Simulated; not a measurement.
# ThI4 (P2_1/c) (80 atoms): geometry optimisation

Aim: bring ThI4 (P2_1/c) (80 atoms) to a nearby minimum of the energy and see what moves.

Calculated with an electronic-structure code; Kohn-Sham DFT, PBE, norm-conserving pseudopotentials, plane waves.

Report form: the programs' logs are mostly left out.

### Step 1. Starting point

The cell holds 80 atoms: 16 Th and 64 I. Its edges and angles: a = 15.532 Å, b = 16.136 Å, c = 14.283 Å, α = 90.0°, β = 113.8°, γ = 90.0°. It derives from ThI4 (P2_1/c), repeated 2×2×1. ThI4, space group P2_1/c, structure from the Crystallography Open Database, 2 x 2 x 1 conventional cells; every coordinate displaced by a Gaussian of 0.01 Å.

Before any run, some limits are plain. Sampling is at Γ alone, for a cell whose shortest periodic width is 13 Å. The levels lack spin–orbit coupling, which is large for the heavy elements here.

### Step 2. Single point at the start

The forces at the start show how far the geometry lies from a minimum of this functional.

input.yaml reads:

```yaml
crystal:
  lattice:
    - [15.532, 0.0, 0.0]
    - [0.0, 16.136, 0.0]
    - [-5.77152, 0.0, 13.06465]
  atoms:
    - { symbol: Th, position: [0.00202, 0.00669, 0.18257] }
    - { symbol: Th, position: [0.49616, 0.25733, 0.31666] }
    - { symbol: Th, position: [0.49753, 0.49234, 0.81715] }
    - { symbol: Th, position: [0.00203, 0.24212, 0.68277] }
    - { symbol: I, position: [0.12602, 0.45508, 0.06045] }
    - { symbol: I, position: [0.37551, 0.20538, 0.44085] }
    - { symbol: I, position: [0.37443, 0.04506, 0.94183] }
    - { symbol: I, position: [0.12426, 0.29406, 0.5588] }
[... 68 atom lines left out ...]
    - { symbol: I, position: [0.57457, 0.68198, 0.15205] }
    - { symbol: I, position: [0.92361, 0.93127, 0.34886] }
    - { symbol: I, position: [0.9256, 0.81888, 0.84913] }
    - { symbol: I, position: [0.57405, 0.56762, 0.6521] }
kpoints:
  mp_grid: { grid: [1, 1, 1] }
hamiltonian:
  xc: pbe
  pseudopotentials: { kind: nc, accuracy: standard }
scf:
  occupations: { method: gaussian, width: 0.025 }
output:
  forces: true
```

The run is started by

```bash
$ dft run input.yaml --threads 8 --pin off --max-ram 15872MiB --backend cpu --events-out ev --progress --plain --runs-dir out
```

Wall time 2.3 min (8 threads of Arm Neoverse V1, shared host); peak memory 12 GiB.

The run gave:

* free energy: -98154.1276 eV
* free energy per atom: -1226.9266 eV/atom
* SCF cycles: 16
* r.m.s. force component: 0.07738 eV/Å
* longest force: 0.28 eV/Å
* Fermi energy: 6.252 eV

The r.m.s. force component of 0.077 eV/Å sets the starting point.

Length of the force by element:

| element | coordination | atoms | mean length of the force (eV/Å) | spread | least | most |
| --- | --- | --- | --- | --- | --- | --- |
| I | all | 64 | 0.104 | 0.0527 | 0.0153 | 0.266 |
| Th | all | 16 | 0.175 | 0.0704 | 0.0353 | 0.28 |

### Step 3. Relaxation

The atoms are relaxed in the fixed cell, aiming at the force tolerance of the input.

input.yaml, as its differences from that of step 2:

```diff
@@ -16 +16,4 @@
   forces: true
+relax:
+  f_tol: 0.03
+  max_steps: 60
```

Run time: 5 min. Hardware: 8 threads; peak memory 12 GiB; 38 min of CPU time.

Step by step:

| step | energy less that of the first step (eV) | largest force component (eV/Å) |
| --- | --- | --- |
| 1 | 0.0000 | 0.2565 |
| 2 | -0.0667 | 0.1611 |
| 3 | -0.1017 | 0.0072 |
| 4 | -0.1017 | 0.0072 |

The atoms that moved most (Å):

| atom | dx | dy | dz | length |
| --- | --- | --- | --- | --- |
| I39 | 0.043 | -0.018 | 0.059 | 0.075 |
| I37 | -0.032 | 0.029 | -0.033 | 0.054 |
| I78 | 0.039 | 0.031 | 0.022 | 0.054 |
| I58 | 0.021 | 0.016 | 0.047 | 0.054 |
| I38 | 0.020 | 0.015 | 0.045 | 0.052 |
| I73 | -0.046 | 0.013 | -0.010 | 0.049 |
| I48 | 0.036 | -0.028 | 0.016 | 0.049 |
| I57 | -0.008 | 0.029 | -0.035 | 0.046 |

The relaxation changed the energy by -1.27 meV/atom, and atoms moved by 0.032 Å r.m.s., 0.075 Å at most.

### Step 4. Local order after relaxation

Bonds before and after, by the cutoffs listed below:

| pair | bonds before | bonds after | mean before (Å) | mean after (Å) | spread before (Å) | spread after (Å) |
| --- | --- | --- | --- | --- | --- | --- |
| I-Th | 128 | 128 | 3.201 | 3.207 | 0.058 | 0.054 |

Density 6.00 g/cm³, 40.93 Å³ an atom.

g(r), total and by pair (bins of 0.1 Å):

| r (Å) | total | I-I | I-Th | Th-Th |
| --- | --- | --- | --- | --- |
| 3.05 | 0.00 | 0.00 | 0.00 | 0.00 |
| 3.15 | 5.25 | 0.00 | 16.40 | 0.00 |
| 3.25 | 4.93 | 0.00 | 15.40 | 0.00 |
| 3.35 | 0.00 | 0.00 | 0.00 | 0.00 |
| 3.45 | 0.00 | 0.00 | 0.00 | 0.00 |
| 3.55 | 0.00 | 0.00 | 0.00 | 0.00 |
| 3.65 | 0.96 | 1.51 | 0.00 | 0.00 |
| 3.75 | 1.84 | 2.87 | 0.00 | 0.00 |
| 3.85 | 3.94 | 6.15 | 0.00 | 0.00 |
| 3.95 | 2.52 | 3.93 | 0.00 | 0.00 |
| 4.05 | 1.52 | 2.38 | 0.00 | 0.00 |
| 4.15 | 2.33 | 3.64 | 0.00 | 0.00 |
| 4.25 | 0.73 | 1.14 | 0.00 | 0.00 |
| 4.35 | 0.68 | 1.06 | 0.00 | 0.00 |
| 4.45 | 0.98 | 0.51 | 0.00 | 16.30 |
| 4.55 | 0.00 | 0.00 | 0.00 | 0.00 |
| 4.65 | 0.00 | 0.00 | 0.00 | 0.00 |
| 4.75 | 0.62 | 0.97 | 0.00 | 0.00 |
| 4.85 | 1.07 | 1.68 | 0.00 | 0.00 |
| 4.95 | 0.00 | 0.00 | 0.00 | 0.00 |
| 5.05 | 0.52 | 0.81 | 0.00 | 0.00 |
| 5.15 | 0.24 | 0.00 | 0.00 | 6.08 |
| 5.25 | 0.00 | 0.00 | 0.00 | 0.00 |
| 5.35 | 0.91 | 0.72 | 1.41 | 0.00 |
| 5.45 | 1.75 | 1.37 | 2.74 | 0.00 |
| 5.55 | 1.27 | 0.66 | 2.64 | 0.00 |
| 5.65 | 0.38 | 0.59 | 0.00 | 0.00 |
| 5.75 | 0.45 | 0.08 | 1.24 | 0.00 |
| 5.85 | 1.12 | 1.15 | 1.20 | 0.00 |
| 5.95 | 0.74 | 1.15 | 0.00 | 0.00 |
| 6.05 | 1.78 | 2.22 | 1.12 | 0.00 |
| 6.15 | 2.24 | 1.89 | 3.22 | 0.00 |
| 6.25 | 0.90 | 1.40 | 0.00 | 0.00 |
| 6.35 | 0.91 | 0.41 | 2.02 | 0.00 |
| 6.45 | 0.63 | 0.49 | 0.99 | 0.00 |
| 6.55 | 0.30 | 0.48 | 0.00 | 0.00 |
| 6.65 | 1.46 | 0.89 | 2.76 | 0.00 |
| 6.75 | 1.16 | 0.92 | 1.79 | 0.00 |
| 6.85 | 0.83 | 0.43 | 1.74 | 0.00 |
| 6.95 | 0.81 | 0.84 | 0.85 | 0.00 |
| 7.05 | 0.85 | 0.10 | 2.45 | 0.00 |
| 7.15 | 1.09 | 1.30 | 0.79 | 0.00 |
| 7.25 | 0.99 | 1.17 | 0.77 | 0.00 |
| 7.35 | 1.08 | 1.31 | 0.76 | 0.00 |

Bonds by pair of elements; cutoffs follow the first minimum of g(r), held within bounds set by covalent radii, and pairs that aren't listed don't count as bonded:

| pair A-B | cutoff (Å) | bonds | mean length (Å) | spread (Å) | shortest (Å) | B about A | A about B |
| --- | --- | --- | --- | --- | --- | --- | --- |
| I-Th | 4.04 | 128 | 3.21 | 0.054 | 3.14 | 2 | 8 |

How many atoms have how many bonded neighbours:

| element | mean | 2 | 8 |
| --- | --- | --- | --- |
| I | 2 | 64 | 0 |
| Th | 8 | 0 | 16 |

Bond angles, per cent of each kind in bins of 5°:

| angle (°) | I-Th-I | Th-I-Th |
| --- | --- | --- |
| 65–70 | 3.6 | 0.0 |
| 70–75 | 28.6 | 0.0 |
| 75–80 | 10.7 | 0.0 |
| 80–85 | 10.7 | 0.0 |
| 85–90 | 3.6 | 75.0 |
| 90–95 | 0.0 | 0.0 |
| 95–100 | 3.6 | 0.0 |
| 100–105 | 0.0 | 0.0 |
| 105–110 | 0.0 | 25.0 |
| 110–115 | 0.0 | 0.0 |
| 115–120 | 7.1 | 0.0 |
| 120–125 | 0.0 | 0.0 |
| 125–130 | 3.6 | 0.0 |
| 130–135 | 3.6 | 0.0 |
| 135–140 | 7.1 | 0.0 |
| 140–145 | 14.3 | 0.0 |
| 145–150 | 0.0 | 0.0 |
| 150–155 | 3.6 | 0.0 |

Bond angles (no mean is given where the spread exceeds 20°):

| angle | count | mean (°) | spread (°) |
| --- | --- | --- | --- |
| I-Th-I | 448 | - | - |
| Th-I-Th | 64 | 93.5 | 7.9 |

First main peaks of g(r), for some of the pairs, lie near 3.86 Å (I-I), 3.20 Å (I-Th) and 4.48 Å (Th-Th). With the cutoffs above, all I atoms have 2 and all Th atoms have 8 bonded neighbours.

### Step 5. Single point at the relaxed geometry

One more single point at the end of the walk gives the fuller output and checks the residual forces.

input.yaml reads:

```yaml
crystal:
  lattice:
    - [15.532, 0.0, 0.0]
    - [0.0, 16.136, 0.0]
    - [-5.77152, 0.0, 13.06465]
  atoms:
    - { symbol: Th, position: [0.00253, 0.00799, 0.1827] }
    - { symbol: Th, position: [0.49738, 0.25783, 0.31754] }
    - { symbol: Th, position: [0.49755, 0.49199, 0.81757] }
    - { symbol: Th, position: [0.00248, 0.24225, 0.68266] }
    [... 70 atom lines left out ...]
    - { symbol: I, position: [0.61601, 0.65407, 0.90273] }
    - { symbol: I, position: [0.88408, 0.90421, 0.59741] }
    - { symbol: I, position: [0.57315, 0.68312, 0.14952] }
    - { symbol: I, position: [0.92673, 0.9332, 0.35051] }
    - { symbol: I, position: [0.92692, 0.81692, 0.85061] }
    - { symbol: I, position: [0.57311, 0.56665, 0.64947] }
kpoints:
  mp_grid: { grid: [1, 1, 1] }
hamiltonian:
  xc: pbe
  pseudopotentials: { kind: nc, accuracy: standard }
scf:
  occupations: { method: gaussian, width: 0.025 }
output:
  forces: true
  stress: true
  populations: intrinsic
  dos:
    method: { smearing: { sigma: 0.08 } }
    de: 0.1
    projected: { site_lists: { I: [I], Th: [Th] } }
  eigenvalues: true
  write_density: true
  write_potential: true
  volumetric_format: npy
```

Run time: 3.2 min. Hardware: 8 threads; peak memory 12 GiB.

The run gave:

```yaml
free_energy: -98154.2293 eV
free_energy_per_atom: -1226.9279 eV/atom
scf_cycles: 14
pressure: 1.277 GPa
r_m_s_force_component: 0.00247 eV/Å
longest_force: 0.0077 eV/Å
fermi_energy: 6.243 eV
spacing_of_highest_filled_and_lowest_empty_level: 1.853 eV
```

Intrinsic-atomic-orbital charges by element:

| element | coordination | atoms | mean charge (e) | spread | least | most |
| --- | --- | --- | --- | --- | --- | --- |
| I | all | 64 | -0.0775 | 0.0196 | -0.107 | -0.0565 |
| Th | all | 16 | 0.310 | 2.0e-4 | 0.310 | 0.310 |

States in the cell by windows of 1 eV, zero at the Fermi level; the larger projections on atomic orbitals stand beside the total:

| from (eV) | to (eV) | total | I p | Th d | I s |
| --- | --- | --- | --- | --- | --- |
| -14 | -13 | 10.5 | 0.1 | 0.1 | 8.3 |
| -13 | -12 | 117.5 | 0.8 | 6.1 | 106.2 |
| -12 | -5 | 0.0 | 0.0 | 0.0 | 0.0 |
| -5 | -4 | 55.2 | 42.9 | 6.7 | 1.2 |
| -4 | -3 | 111.9 | 92.2 | 13.9 | 1.3 |
| -3 | -2 | 121.0 | 104.1 | 9.4 | 1.0 |
| -2 | -1 | 88.5 | 80.9 | 2.8 | 0.3 |
| -1 | 0 | 7.4 | 7.0 | 0.1 | 0.0 |
| 0 | 1 | 3.8 | 0.3 | 1.3 | 0.0 |

The curve was stored every 0.100 eV, coarse against its broadening of 0.08 eV, so these counts are rough.

Between -26 and -14 eV lie 96 more states.

The stored curve holds about 608 of the 800 electrons; the rest, give or take the few that broadening carries across the Fermi level, lie in deeper levels below its range.

The levels nearest the highest filled one (over half full), pooled over k-points and spins:

| level less the highest filled one (eV) | occupation |
| --- | --- |
| -0.167 | 2 |
| -0.156 | 2 |
| -0.0791 | 2 |
| -0.0278 | 2 |
| -0.0232 | 2 |
| 0 | 2 |
| 1.85 | 0 |
| 1.91 | 0 |
| 1.92 | 0 |
| 1.99 | 0 |
| 2.04 | 0 |
| 2.04 | 0 |

Valence density in the ab plane at fractional z = 0.182, with atoms of Th and I within 0.2 Å of it. It is the smooth field of the valence electrons, not physical close to the nuclei.

Ten steps, logarithmic in the rise over the least value, from '0' (0.0 e/Å³) to '9' (7.9 e/Å³), each cell a mean:
```
98632111110000000124799863211111000000012479
43211111110000001122344321111111000000112234
11111111000000012333221111111100000001233322
11001100000000123344321100110000000012334432
11000000000000012333321100000000000001233332
12222210000000011222111222221000000001122211
24444432100011222211112444443210001122221111
34433443100134444321123443344310013444432112
23444432101244323432112344443210124432343211
33333211001244434432223333321100124443443222
87531100000123343334578753110000012334333457
89842111000000111125898984211100000011112589
98632111110000000124799863211111000000012479
43211111110000001122344321111111000000112234
11111111000000012333221111111100000001233322
11001100000000123344321100110000000012334432
11000000000000012333321100000000000001233332
12222210000000011222111222221000000001122211
34444432100001222211113444443210001122221111
34433443100134444321123443344310013444432112
23444432101244323432112344443210124432343211
33333211001244434432223333321100124443443222
87531100000123343334578753110000012334333457
89842111000000111125898984211100000011112589
```
Columns run along a (15.5 Å), rows up along b (16.1 Å). Atoms in or near the plane, at fractional coordinates: Th at (0.00, 0.01), I at (0.34, 0.13), Th at (0.00, 0.51), I at (0.34, 0.63), Th at (0.50, 0.01), I at (0.84, 0.13), Th at (0.50, 0.51), I at (0.84, 0.63).

Electrostatic potential energy in the ab plane at fractional z = 0.182, with atoms of Th and I within 0.2 Å of it. With pseudopotentials it is smooth inside the atoms' cores, unlike the true potential.

Values in eV, 13 rows by 16 columns, each cell a mean:
```
-30   2   8  10  11  10   6 -22 -30   2   8  10  11  10   6 -22
  7   9  10  11  11  10   4   5   7   9  10  11  11  10   4   5
  9  10  10  11  11   9   4   6   9  10  10  11  11   9   4   6
 -1 -25   2  11   9   6   7   7  -1 -25   2  11   9   6   7   7
 -3 -30   1  10  -6 -53 -12   8  -3 -30   1  10  -6 -53 -12   8
-22   3  10  10   3 -21  -2 -14 -22   3  10  10   3 -20  -2 -15
-45  -5   8  10  10   9   3 -42 -45  -5   8  10  10   9   3 -42
 -1   7   9  10  11  10   7   1  -1   7   9  10  11  10   7   1
  9  10  11  11  11   9   2   5   9  10  11  11  11   9   2   5
  6   3   9  11  11   9   7   7   6   3   9  11  11   9   7   7
 -7 -48  -3  10   4 -17   1   8  -7 -48  -3  10   4 -17   1   8
  0  -2   8  10  -7 -55 -14   4   0  -2   8  10  -7 -55 -13   4
-40  -3   9  10   9   5   2 -37 -40  -4   9  10   9   5   2 -37
```
Columns run along a (15.5 Å; values clipped at the 3rd and 97th percentile), rows up along b (16.1 Å). Atoms in or near the plane, at fractional coordinates: Th at (0.00, 0.01), I at (0.34, 0.13), Th at (0.00, 0.51), I at (0.34, 0.63), Th at (0.50, 0.01), I at (0.84, 0.13), Th at (0.50, 0.51), I at (0.84, 0.63).

Mean intrinsic-atomic-orbital charges: I -0.08, Th +0.31 e. Charges this small depend on the projection, at times even in sign.

A closer look about I9, picked at random: 12 atoms, nearest first, numbered in the order of the input, with positions taken from that point.

| atom | x | y | z | distance (Å) | bonds | intrinsic-atomic-orbital charge (e) |
| --- | --- | --- | --- | --- | --- | --- |
| I9 | 0.00 | 0.00 | 0.00 | 0.00 | 2 | -0.06 |
| Th41 | 2.51 | -1.92 | 0.01 | 3.16 | 8 | 0.31 |
| Th2 | 1.65 | 2.12 | 1.77 | 3.22 | 8 | 0.31 |
| I6 | -0.96 | 1.28 | 3.39 | 3.75 | 2 | -0.11 |
| I38 | 0.37 | -3.12 | 2.21 | 3.84 | 2 | -0.08 |
| I13 | 1.16 | 3.54 | -1.10 | 3.88 | 2 | -0.06 |
| I7 | 1.92 | -1.33 | -3.14 | 3.92 | 2 | -0.11 |
| I57 | 3.80 | 0.91 | -0.42 | 3.93 | 2 | -0.09 |
| I17 | -3.97 | 0.91 | -0.42 | 4.09 | 2 | -0.08 |
| I15 | -1.88 | 0.45 | -3.65 | 4.13 | 2 | -0.06 |
| I25 | -2.64 | -2.76 | -1.61 | 4.14 | 2 | -0.11 |
| I54 | 3.00 | -0.50 | 2.89 | 4.19 | 2 | -0.06 |

The column of bonds counts only the pairs I-Th within 4.04 Å; other neighbours, such as metal atoms beside each other in a compound, aren't counted, and periodic images can show an atom twice.

### Step 6. Summary of results

```
energy change in the relaxation                  : -1.271 meV/atom
r.m.s. displacement                              : 0.032 Å
largest displacement                             : 0.075 Å
free energy per atom                             : -1226.9279 eV/atom
density                                          : 6.002 g/cm³
pressure                                         : 1.277 GPa
r.m.s. force component                           : 0.00247 eV/Å
gap (highest filled to lowest empty level) : 1.853 eV
wall time of the 3 DFT runs                      : 11 min
```

**Reading.** Relaxation lowers the energy by 1.27 meV/atom and moves atoms by 0.032 Å r.m.s.; the r.m.s. force component goes from 0.077 to 0.0025 eV/Å. By the final cutoffs no bond was broken or made. First to last step the energy falls by 0.102 eV; the largest move, 0.07 Å, is that of I39. With the cutoffs above, all I atoms have 2 and all Th atoms have 8 bonded neighbours. The highest filled and lowest empty levels differ by 1.85 eV at Γ alone; the mesh holds the band edges only if they fold onto it, so the gap at this level can be narrower or closed.

[Logs are printed without paths, hosts, clocks, repeated set-up lines and the standing remarks that a program may print on its own settings, such as how far it seeks lower states.]

[Hosts, paths, dates, database ids (printed as entryN), source tags and the programs' standing remarks are cut or masked in the printed files.]
